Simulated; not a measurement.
# Li5SbO5 (C2/m): Sb_Li (site 2), q = +3

Aim: the structure, spin and electronic states of Sb_Li (site 2) in Li5SbO5 (C2/m) with charge +3. The model is a cell of 88 host atoms with 1 Li taken out and 1 Sb put in.

Method: plane-wave PAW DFT, PBEsol; relaxation and single points of a defect supercell at fixed charge in a uniform background.

### Step 1. The starting structure

The cell holds 88 atoms: 39 Li, 9 Sb and 40 O. Cell: a = 10.478 Å, b = 10.478 Å, c = 11.601 Å, α = 107.4°, β = 107.4°, γ = 45.2°. It derives from Li5SbO5 (space group C2/m). Nearest the centre at fractional (0.500, 0.500, 0.750): Sb79 at 0.00 Å, O84 at 1.95 Å, O22 at 1.95 Å, O20 at 2.12 Å, O87 at 2.12 Å, Li78 at 2.64 Å, Li16 at 2.64 Å, Sb72 at 2.90 Å. The cell carries charge +3.

The host's dielectric constants go in as inputs: (3.28, 3.42, 3.24) for the electrons alone, principal values (10.17, 11.71, 14.19) with the ions, from a response run on this crystal (DFPT, PBEsol) at that run's own cell.

The cell's shortest repeat is 8.1 Å.

The run is spin-polarised, with the moment locked to 1 μB.

### Step 2. Relaxation, PBEsol

Random displacements of about 0.05 Å break the site symmetry at the start, so that the relaxation can reach a distorted minimum if there is one. Forces are taken at one point at (¼, ¼, ¼). The cell holds 3 electrons fewer than the neutral one, with a uniform background that keeps it neutral on the whole. The electron count is odd, so at least one spin is unpaired; this run locks the moment at 1 μB.

File qp3_M1.relax/input.yaml:

```yaml
crystal:
  lattice:
    - [9.67252098, -4.02857631, -0.00426999]
    - [9.67252098, 4.02857631, -0.00426999]
    - [-3.76185093, 0.0, 10.97365032]
  atoms:
    - { symbol: Li, position: [0.14416166, 0.14416166, 0.32854629] }
    - { symbol: Li, position: [0.0, 0.0, 0.25] }
    - { symbol: Li, position: [0.34427385, 0.34427385, 0.43001391] }
    - { symbol: Li, position: [0.15572615, 0.15572615, 0.06998609] }
    - { symbol: Li, position: [0.35583834, 0.35583834, 0.17145371] }
    - { symbol: Sb, position: [0.0, 0.0, 0.0] }
    - { symbol: O, position: [0.07251339, 0.07251339, 0.41288109] }
    - { symbol: O, position: [0.25, 0.25, 0.0] }
    - { symbol: O, position: [0.42104472, 0.42104472, 0.34073076] }
    - { symbol: O, position: [0.07895528, 0.07895528, 0.15926924] }
    - { symbol: O, position: [0.42748661, 0.42748661, 0.08711891] }
    - { symbol: Li, position: [0.14416166, 0.14416166, 0.82854629] }
    - { symbol: Li, position: [0.0, 0.0, 0.75] }
    - { symbol: Li, position: [0.34427385, 0.34427385, 0.93001391] }
    - { symbol: Li, position: [0.15572615, 0.15572615, 0.56998609] }
    - { symbol: Li, position: [0.35583834, 0.35583834, 0.67145371] }
    - { symbol: Sb, position: [0.0, 0.0, 0.5] }
    - { symbol: O, position: [0.07251339, 0.07251339, 0.91288109] }
    - { symbol: O, position: [0.25, 0.25, 0.5] }
    - { symbol: O, position: [0.42104472, 0.42104472, 0.84073076] }
    - { symbol: O, position: [0.07895528, 0.07895528, 0.65926924] }
    - { symbol: O, position: [0.42748661, 0.42748661, 0.58711891] }
    - { symbol: Li, position: [0.14416166, 0.64416166, 0.32854629] }
    - { symbol: Li, position: [0.0, 0.5, 0.25] }
    - { symbol: Li, position: [0.34427385, 0.84427385, 0.43001391] }
    - { symbol: Li, position: [0.15572615, 0.65572615, 0.06998609] }
    - { symbol: Li, position: [0.35583834, 0.85583834, 0.17145371] }
    - { symbol: Sb, position: [0.0, 0.5, 0.0] }
    - { symbol: O, position: [0.07251339, 0.57251339, 0.41288109] }
    - { symbol: O, position: [0.25, 0.75, 0.0] }
    - { symbol: O, position: [0.42104472, 0.92104472, 0.34073076] }
    - { symbol: O, position: [0.07895528, 0.57895528, 0.15926924] }
    - { symbol: O, position: [0.42748661, 0.92748661, 0.08711891] }
    - { symbol: Li, position: [0.14416166, 0.64416166, 0.82854629] }
    - { symbol: Li, position: [0.0, 0.5, 0.75] }
    - { symbol: Li, position: [0.34427385, 0.84427385, 0.93001391] }
    - { symbol: Li, position: [0.15572615, 0.65572615, 0.56998609] }
    - { symbol: Li, position: [0.35583834, 0.85583834, 0.67145371] }
    - { symbol: Sb, position: [0.0, 0.5, 0.5] }
    - { symbol: O, position: [0.07251339, 0.57251339, 0.91288109] }
    - { symbol: O, position: [0.25, 0.75, 0.5] }
    - { symbol: O, position: [0.42104472, 0.92104472, 0.84073076] }
    - { symbol: O, position: [0.07895528, 0.57895528, 0.65926924] }
    - { symbol: O, position: [0.42748661, 0.92748661, 0.58711891] }
    - { symbol: Li, position: [0.64416166, 0.14416166, 0.32854629] }
    - { symbol: Li, position: [0.5, 0.0, 0.25] }
    - { symbol: Li, position: [0.84427385, 0.34427385, 0.43001391] }
    - { symbol: Li, position: [0.65572615, 0.15572615, 0.06998609] }
    - { symbol: Li, position: [0.85583834, 0.35583834, 0.17145371] }
    - { symbol: Sb, position: [0.5, 0.0, 0.0] }
    - { symbol: O, position: [0.57251339, 0.07251339, 0.41288109] }
    - { symbol: O, position: [0.75, 0.25, 0.0] }
    - { symbol: O, position: [0.92104472, 0.42104472, 0.34073076] }
    - { symbol: O, position: [0.57895528, 0.07895528, 0.15926924] }
    - { symbol: O, position: [0.92748661, 0.42748661, 0.08711891] }
    - { symbol: Li, position: [0.64416166, 0.14416166, 0.82854629] }
    - { symbol: Li, position: [0.5, 0.0, 0.75] }
    - { symbol: Li, position: [0.84427385, 0.34427385, 0.93001391] }
    - { symbol: Li, position: [0.65572615, 0.15572615, 0.56998609] }
    - { symbol: Li, position: [0.85583834, 0.35583834, 0.67145371] }
    - { symbol: Sb, position: [0.5, 0.0, 0.5] }
    - { symbol: O, position: [0.57251339, 0.07251339, 0.91288109] }
    - { symbol: O, position: [0.75, 0.25, 0.5] }
    - { symbol: O, position: [0.92104472, 0.42104472, 0.84073076] }
    - { symbol: O, position: [0.57895528, 0.07895528, 0.65926924] }
    - { symbol: O, position: [0.92748661, 0.42748661, 0.58711891] }
    - { symbol: Li, position: [0.64416166, 0.64416166, 0.32854629] }
    - { symbol: Li, position: [0.5, 0.5, 0.25] }
    - { symbol: Li, position: [0.84427385, 0.84427385, 0.43001391] }
    - { symbol: Li, position: [0.65572615, 0.65572615, 0.06998609] }
    - { symbol: Li, position: [0.85583834, 0.85583834, 0.17145371] }
    - { symbol: Sb, position: [0.5, 0.5, 0.0] }
    - { symbol: O, position: [0.57251339, 0.57251339, 0.41288109] }
    - { symbol: O, position: [0.75, 0.75, 0.0] }
    - { symbol: O, position: [0.92104472, 0.92104472, 0.34073076] }
    - { symbol: O, position: [0.57895528, 0.57895528, 0.15926924] }
    - { symbol: O, position: [0.92748661, 0.92748661, 0.08711891] }
    - { symbol: Li, position: [0.64416166, 0.64416166, 0.82854629] }
    - { symbol: Sb, position: [0.5, 0.5, 0.75] }
    - { symbol: Li, position: [0.84427385, 0.84427385, 0.93001391] }
    - { symbol: Li, position: [0.65572615, 0.65572615, 0.56998609] }
    - { symbol: Li, position: [0.85583834, 0.85583834, 0.67145371] }
    - { symbol: Sb, position: [0.5, 0.5, 0.5] }
    - { symbol: O, position: [0.57251339, 0.57251339, 0.91288109] }
    - { symbol: O, position: [0.75, 0.75, 0.5] }
    - { symbol: O, position: [0.92104472, 0.92104472, 0.84073076] }
    - { symbol: O, position: [0.57895528, 0.57895528, 0.65926924] }
    - { symbol: O, position: [0.92748661, 0.92748661, 0.58711891] }
  host:
    repeats: [2, 2, 2]
    atoms:
      - { symbol: Li, position: [0.28832333, 0.28832333, 0.65709259] }
      - { symbol: Li, position: [0.0, 0.0, 0.5] }
      # ... 9 more atoms of the perfect host
total_charge: 3
basis:
  ecutwfc: 420
  xc_grid: 2
hamiltonian:
  xc: pbesol
kpoints:
  mp_grid: { grid: [1, 1, 1], shift: [0.25, 0.25, 0.25] }
magnetization:
  spin_polarized: true
  initial_magnetization: 1
  spin_locking: { lock_magnetization: hard }
scf:
  occupations: { method: fixed }
  max_iter: 60
output:
  forces: true
  charged_corrections:
    epsilon: [3.28, 3.42, 3.24]
    static_epsilon: [[14.06, 0.0, 0.71], [0.0, 11.71, 0.0], [0.71, 0.0, 10.3]]
    defect_position: [0.5, 0.5, 0.75]
relax:
  f_tol: 0.02
  max_steps: 80
  random_displacement: { amplitude: 0.05, seed: 7772 }
checkpoint:
  write: "../qp3_M1.relax.run"
  compress: false
  write_wavefunctions: true
  write_every: 100000
```

Launch:

```bash
dft run input.yaml --threads 4 --pin off --max-ram 7536MiB --backend cpu --events-out ev --progress --plain --runs-dir out
```

Numbers of over 12 decimals in the logs are rounded to 6 here.

Log:

```text
[... repeated set-up lines and file paths are left out, and long positions are rounded to six places ...]
Engine: dft, aarch64-unknown-linux-gnu
Pseudopotentials: kind: paw
Pseudopotential: Li, paw, valence charge 3, recommended cutoff 420 eV (normal), Li.paw
Pseudopotential: Sb, paw, valence charge 15, recommended cutoff 420 eV (normal), Sb.paw
Pseudopotential: O, paw, valence charge 6, recommended cutoff 420 eV (normal), O.paw
Functional definition: PBEsol
  exchange = pbesol_x
  correlation = pbesol_c
Crystal: 88 atoms, lattice volume = 855.080 Å³
Basis set: ecut = 420 eV, 16739 PW (Γ), exchange–correlation on 144×144×160 points (8 copies of the dense FFT grid, shifted against one another)
Bands: 333, of which v1, the nominal top of the filled ones, is band 245 counted from 1 (244 counted from 0)
Symmetry: 1 space group operations
k-points: 1
Non-local potential: Li, projectors of the file, l = 0: 3, l = 1: 2, l = 2: 1
Non-local potential: Sb, projectors of the file, l = 0: 2, l = 1: 2, l = 2: 2, l = 3: 2
Non-local potential: O, projectors of the file, l = 0: 2, l = 1: 2, l = 2: 1
PAW form: soft (Blöchl's): semilocal exchange-correlation on the pseudo side does not see the compensation charge
PAW frozen core: Sb, regenerated for the run's functional, and the local potential with it (the file was generated under x = pbe(κ = 0.804, μ = 0.219515), c = pbe(β = 0.066725))
PAW frozen core: O, regenerated for the run's functional, and the local potential with it (the file was generated under x = pbe(κ = 0.804, μ = 0.219515), c = pbe(β = 0.066725))
PAW one-centre angular grid: Li, 110 points (default); XC on 64 Gauss nodes
PAW one-centre angular grid: Sb, 590 points (default); XC on 64 Gauss nodes
PAW one-centre angular grid: O, 110 points (default); XC on 64 Gauss nodes
Initial density: superposition of atomic densities (chi_scale 0.1, normalization cell, long waves kept (reshape's long-wave potential 0.21 eV rms))
Starting moments: Σ|m| = 1 μB on 88 of 88 sites
Initial wavefunctions: pseudopotential atomic-orbital guess
Functional: x = pbesol(κ = 0.804, μ = 0.123457), c = pbesol(β = 0.046)
SCF iter   1: F=—  HF=-88123.546836 eV  |F-HF|=—  |Δ(HF+E_count)|=         —  Δρ=4.42e-2 (↑4.23e-2 ↓4.42e-2)  dr2=6.93e1  dr2_m=1.67e-1  M=1.000 μB ∫|m|=1.043 μB  β_m=0.30  ethr=3.10e-3  ⟨swp⟩=4.0  Hψ=2122  notcnv=0  defer=172
preconditioner: auto → Resta (q_TF=auto, 2.486 Å⁻¹)  ε∞=3.1  [insulator: Δε(μ)=0.721 eV  Ē_g=15.578 eV  n_scr=214 (ndim 8)  ℏωp=22.8 eV  f_vac=0.000  ε∞_Penn≈3.1]
spin=Collinear: Resta preconditioning applied to the charge; magnetization (m = ρ↑ − ρ↓) channel mixes plain (no charge-response kernel on spin).
SCF iter   2: F=—  HF=-88109.740507 eV  |F-HF|=—  |Δ(HF+E_count)|=    1.38e1  Δρ=2.79e-2 (↑2.68e-2 ↓2.79e-2)  dr2=2.53e1  dr2_m=6.34e-2  M=1.000 μB ∫|m|=1.037 μB  β_m=0.49  ethr=3.10e-3  ⟨swp⟩=2.0  Hψ=858  notcnv=0  defer=170
SCF iter   3: F=—  HF=-88103.132169 eV  |F-HF|=—  |Δ(HF+E_count)|=    6.61e0  Δρ=1.44e-2 (↑1.44e-2 ↓1.41e-2)  dr2=1.39e1  dr2_m=7.74e-2  M=1.000 μB ∫|m|=1.084 μB  β_m=0.56  ethr=3.10e-3  ⟨swp⟩=2.0  Hψ=1101  notcnv=0  defer=172
SCF iter   4: F=—  HF=-88103.725252 eV  |F-HF|=—  |Δ(HF+E_count)|=   5.93e-1  Δρ=1.36e-2 (↑1.18e-2 ↓1.36e-2)  dr2=8.39e0  dr2_m=4.32e-2  M=1.000 μB ∫|m|=1.080 μB  β_m=0.47  ethr=2.83e-3  ⟨swp⟩=2.0  Hψ=918  notcnv=0  defer=172
SCF iter   5: F=—  HF=-88102.739829 eV  |F-HF|=—  |Δ(HF+E_count)|=   9.85e-1  Δρ=6.74e-3 (↑6.57e-3 ↓6.74e-3)  dr2=3.06e0  dr2_m=2.02e-2  M=1.000 μB ∫|m|=1.081 μB  β_m=0.61  ethr=1.72e-3  ⟨swp⟩=2.0  Hψ=834  notcnv=0  defer=173
SCF iter   6: F=—  HF=-88102.416467 eV  |F-HF|=—  |Δ(HF+E_count)|=   3.23e-1  Δρ=5.23e-3 (↑4.55e-3 ↓5.23e-3)  dr2=1.79e0  dr2_m=1.33e-2  M=1.000 μB ∫|m|=1.090 μB  β_m=0.62  ethr=6.26e-4  ⟨swp⟩=2.0  Hψ=706  notcnv=0  defer=173
SCF iter   7: F=—  HF=-88102.351357 eV  |F-HF|=—  |Δ(HF+E_count)|=   6.51e-2  Δρ=7.69e-3 (↑3.06e-3 ↓7.69e-3)  dr2=1.16e0  dr2_m=1.06e-1  M=1.000 μB ∫|m|=1.166 μB  β_m=0.53  ethr=3.66e-4  ⟨swp⟩=2.0  Hψ=601  notcnv=0  defer=173
SCF iter   8: F=—  HF=-88102.234021 eV  |F-HF|=—  |Δ(HF+E_count)|=   1.17e-1  Δρ=4.79e-3 (↑1.79e-3 ↓4.79e-3)  dr2=4.00e-1  dr2_m=4.41e-2  M=1.000 μB ∫|m|=1.135 μB  β_m=0.49  ethr=2.38e-4  ⟨swp⟩=2.0  Hψ=675  notcnv=0  defer=173
SCF iter   9: F=—  HF=-88102.267840 eV  |F-HF|=—  |Δ(HF+E_count)|=   3.38e-2  Δρ=9.90e-3 (↑1.16e-3 ↓9.90e-3)  dr2=1.44e0  dr2_m=2.00e-1  M=1.000 μB ∫|m|=1.187 μB  β_m=0.40  ethr=8.18e-5  ⟨swp⟩=2.0  Hψ=710  notcnv=0  defer=173  recentre
SCF iter  10: F=—  HF=-88102.227982 eV  |F-HF|=—  |Δ(HF+E_count)|=   3.99e-2  Δρ=2.38e-3 (↑9.07e-4 ↓2.38e-3)  dr2=8.35e-2  dr2_m=1.14e-2  M=1.000 μB ∫|m|=1.118 μB  β_m=0.41  ethr=8.18e-5  ⟨swp⟩=2.0  Hψ=653  notcnv=0  defer=173
SCF iter  11: F=—  HF=-88102.229640 eV  |F-HF|=—  |Δ(HF+E_count)|=   1.66e-3  Δρ=2.65e-3 (↑7.03e-4 ↓2.65e-3)  dr2=9.26e-2  dr2_m=1.35e-2  M=1.000 μB ∫|m|=1.118 μB  β_m=0.38  ethr=1.71e-5  ⟨swp⟩=2.0  Hψ=822  notcnv=0  defer=173
SCF iter  12: F=—  HF=-88102.227728 eV  |F-HF|=—  |Δ(HF+E_count)|=   1.91e-3  Δρ=1.36e-3 (↑3.58e-4 ↓1.36e-3)  dr2=2.29e-2  dr2_m=3.83e-3  M=1.000 μB ∫|m|=1.116 μB  β_m=0.48  ethr=1.71e-5  ⟨swp⟩=2.0  Hψ=513  notcnv=0  defer=173
[...]
relax step   8: F+E_penalty+E_count = -88107.26373903 eV  Δ(F+E_penalty+E_count) = -6.733e-3 eV  max|allowed force component| = 1.220e-1 eV/Å  Δτ_max = 0.0858 Å  (13 SCF iters, accepted)
relax step   9: F+E_penalty+E_count = -88107.26743754 eV  Δ(F+E_penalty+E_count) = -3.699e-3 eV  max|allowed force component| = 9.491e-2 eV/Å  Δτ_max = 0.0319 Å  (11 SCF iters, dr2 threshold 2.86e-6 eV, accepted)
relax step  10: F+E_penalty+E_count = -88107.27085137 eV  Δ(F+E_penalty+E_count) = -3.414e-3 eV  max|allowed force component| = 4.489e-2 eV/Å  Δτ_max = 0.0200 Å  (11 SCF iters, dr2 threshold 5.45e-6 eV, accepted)
relax step  11: F+E_penalty+E_count = -88107.27130303 eV  Δ(F+E_penalty+E_count) = -4.517e-4 eV  max|allowed force component| = 2.046e-2 eV/Å  Δτ_max = 0.0065 Å  (9 SCF iters, dr2 threshold 4.51e-7 eV, accepted)
[...]
relax step  12: F+E_penalty+E_count = -88107.27139685 eV  Δ(F+E_penalty+E_count) = -9.382e-5 eV  max|allowed force component| = 6.983e-3 eV/Å  Δτ_max = 0.0059 Å  (12 SCF iters, accepted)
NSCF: frozen V_eff on 1 k-points
the band table was solved once a step of the walk had ended and its energy, with any forces and stress, was formed, with the checks that follow a solve (3067 applications of the Hamiltonian). They found nothing against the state; [...]
SCF converged after 12 iterations
Stability checked in part: among states of this total moment the steps that led to this state did not find it unstable. No probe was made; neither looks for a lower state of another moment (fixed_total_moment; see scf.lower_state_search)
Magnetization: 1.0000 μB (245.0000 up, 244.0000 down)
Absolute magnetization: 1.1147 μB (∫|ρ↑−ρ↓|, with the PAW one-centre terms)
Spin contamination: 0.0005 ħ² per cell (⟨S²⟩ above its minimum at these occupations)
Per-site moments (μB) at R_I (Å): [(-0.000120451, 0.799697), (-7.019058277325111e-5, 0.807617), (-0.000142032, 0.822433), [... 85 left out ...]
Free energy (F): -88107.271397 eV
Harris-Foulkes:  -88107.271397 eV  (|F-HF|=4.37e-10)
Internal energy: -88107.271397 eV  (E = F + TS)
E sigma→0 (E₀):  -88107.271397 eV
Fermi energy:    5.306284 (↑ 5.268007, ↓ 5.306284) eV
--- Per-component energies (eV) ---
  E_band       = -5091.623904
  E_kinetic    = 9780.625083
  E_local      = -37231.627367  (includes V_loc(G=0)·N_el)
  E_nonlocal   = 3996.862718
  E_hartree    = 14999.103980
  E_xc         = -4581.164159
  E_vxc        = -5171.006370  (∫ρ·V_xc dr)
  E_paw        = -47435.865445  (= ΣΔE_a)
  E_vpaw       = -6464.784136  (= ΣTr[D̂ρ^β])
  E_aug_tail   = 0.098015  (compensation charges beyond the density's cutoff)
  E_ewald      = -27639.702451
  E_core_change = 4.398229  (= ΣΔE_core)
  E_smearing   = -0.000000  (= −TS)
  E_closure    = 0.000000  (closes the sum)
  E_deformation_potential = 50.435018  (in the stress; not in F)
  Σ components = -88107.271397   (vs F -88107.271397, Δ=0.00e0)
--- Forces (eV/Å), atoms counted from 1 ---
  atom   1  Li     0.00014332    -0.00015799    -0.00055903
  atom   2  Li     0.00023190    -0.00041507    -0.00038634
  [... 13 atoms left out ...]
  atom  16  Li     0.00240867    -0.00091080     0.00169953
  [... 3 atoms left out ...]
  atom  20  O      0.00468733    -0.00087328    -0.00395481
  [... 1 atom left out ...]
  atom  22  O      0.00056851    -0.00061074     0.00154090
  [... 35 atoms left out ...]
  atom  58  Li     0.00102192     0.00001303     0.00165834
  [... 13 atoms left out ...]
  atom  72  Sb    -0.00187735     0.00061701     0.00698281
  [... 5 atoms left out ...]
  atom  78  Li     0.00019154    -0.00049326    -0.00025226
  atom  79  Sb     0.00021561    -0.00223706    -0.00247390
  [... 3 atoms left out ...]
  atom  83  Sb     0.00055374    -0.00090630    -0.00280881
  atom  84  O      0.00049962    -0.00102210    -0.00372044
  [... 2 atoms left out ...]
  atom  87  O     -0.00187086    -0.00265379     0.00081631
  [... 1 atom left out ...]
  max |Σ_I F_I| component: 7.74e-6 eV/Å
--- Charged-cell corrections in eV (Makov–Payne, q = +3.000 e, ε = [[14.060, 0.000, 0.710], [0.000, 11.710, 0.000], [0.710, 0.000, 10.300]]) ---
  F (periodic)     = -88107.271397  (uncorrected; the corrections below are reported, never added to it)
  E_corr1          = +1.567127  (monopole, q²α_M/2ε̄L, of the cell on which ε is isotropic)
  F Makov-Payne    = -88105.704270  (F + E_corr1; no measured alignment; for a localised charge, not one spread in a band: unchecked)
  no potential alignment in this run, which stands beside a crystal: run the host's input off dft write-host-input, and read the two finished runs by dft place-levels (neither reads a slab, a wire or a sheet, whose cell leaves a vacuum)
--- Band table (eV) ---
  k-point 0 ↑: bands = ["-37.1898", "-36.8980", "-36.8976", "-36.8846", [... 325 left out ...] "17.4345", "17.4684", "17.5874", "17.6927"]
  k-point 0 ↓: bands = ["-37.1899", "-36.8984", "-36.8980", "-36.8850", [... 325 left out ...] "17.4438", "17.4738", "17.6000", "17.6998"]
--- Relaxed structure (12 steps of the walk, 12 accepted, 0 SCFs on fresh bases) ---
  F+E_penalty+E_count = -88107.27139685 eV   max|allowed force component| = 6.983e-3 eV/Å
  atoms:
    - { symbol: Li, position: [0.140974, 0.143956, 0.325877] }
    - { symbol: Li, position: [-0.000856, 9.495403454148205e-5, 0.249684] }
    [... 13 atoms left out ...]
    - { symbol: Li, position: [0.337830, 0.349164, 0.663636] }
    [... 3 atoms left out ...]
    - { symbol: O, position: [0.434490, 0.417655, 0.833283] }
    [... 1 atom left out ...]
    - { symbol: O, position: [0.420873, 0.437776, 0.594635] }
    [... 35 atoms left out ...]
    - { symbol: Li, position: [0.864958, 0.330944, 0.939943] }
    [... 13 atoms left out ...]
    - { symbol: Sb, position: [0.495657, 0.504563, 0.008255] }
    [... 5 atoms left out ...]
    - { symbol: Li, position: [0.650034, 0.661369, 0.835692] }
    - { symbol: Sb, position: [0.595008, 0.404219, 0.749683] }
    [... 3 atoms left out ...]
    - { symbol: Sb, position: [0.494665, 0.503624, 0.491098] }
    - { symbol: O, position: [0.561532, 0.578306, 0.904743] }
    [... 2 atoms left out ...]
    - { symbol: O, position: [0.581405, 0.564889, 0.666125] }
    [... 1 atom left out ...]
```

Run time: 17 min. Hardware: 4 threads of Arm Neoverse N1, shared host; peak memory 3.3 GiB.

Relaxation path:

```csv
step,energy less that of the first step (eV),largest force component (eV/Å)
1,0.0000,6.4398
2,-2.9220,1.9265
3,-3.8661,1.7909
4,-4.5062,1.0107
5,-4.9205,0.3758
6,-5.0070,0.1257
7,-5.0280,0.0551
8,-5.0347,0.1220
9,-5.0384,0.0949
10,-5.0418,0.0449
11,-5.0423,0.0205
12,-5.0424,0.0070
```

The atoms that moved most (Å, from the sites as typed, ahead of the random displacement, the mean shift of all atoms taken out):

```csv
atom,dx,dy,dz,length
Sb79,0.000,-0.772,0.000,0.772
Li16,-0.203,0.042,-0.082,0.223
Li78,0.202,0.042,0.082,0.222
Li58,0.040,-0.141,0.112,0.184
Li59,-0.040,-0.141,-0.112,0.184
O87,-0.132,-0.070,0.079,0.169
O20,0.131,-0.071,-0.078,0.169
O30,-0.089,-0.013,-0.126,0.155
```

The largest force component ends at 0.0070 eV/Å, within the tolerance of 0.02 eV/Å. The energy fell by 5.04 eV, counted from the randomly displaced start.

Neighbours of Sb79 at the end:

```csv
atom,distance (Å)
O22,2.048
O84,2.048
O87,2.086
O20,2.086
Li59,2.770
Li58,2.770
Li56,2.914
Li60,2.914
Li78,2.970
Li16,2.970
```

(Continued in part 2 of 2.)

[Logs are printed without paths, hosts, clocks, repeated set-up lines and the standing remarks that a program may print on its own settings, such as how far it seeks lower states.]

[Hosts, paths, dates, database ids (printed as entryN), source tags and the programs' standing remarks are cut or masked in the printed files.]

[A defect's name tells the site on which it was built; relaxed atoms can leave that site.]

[For some hosts the program warned that the k-mesh of the response run may be too coarse for force constants and the static dielectric constant; such warnings are not shown here.]
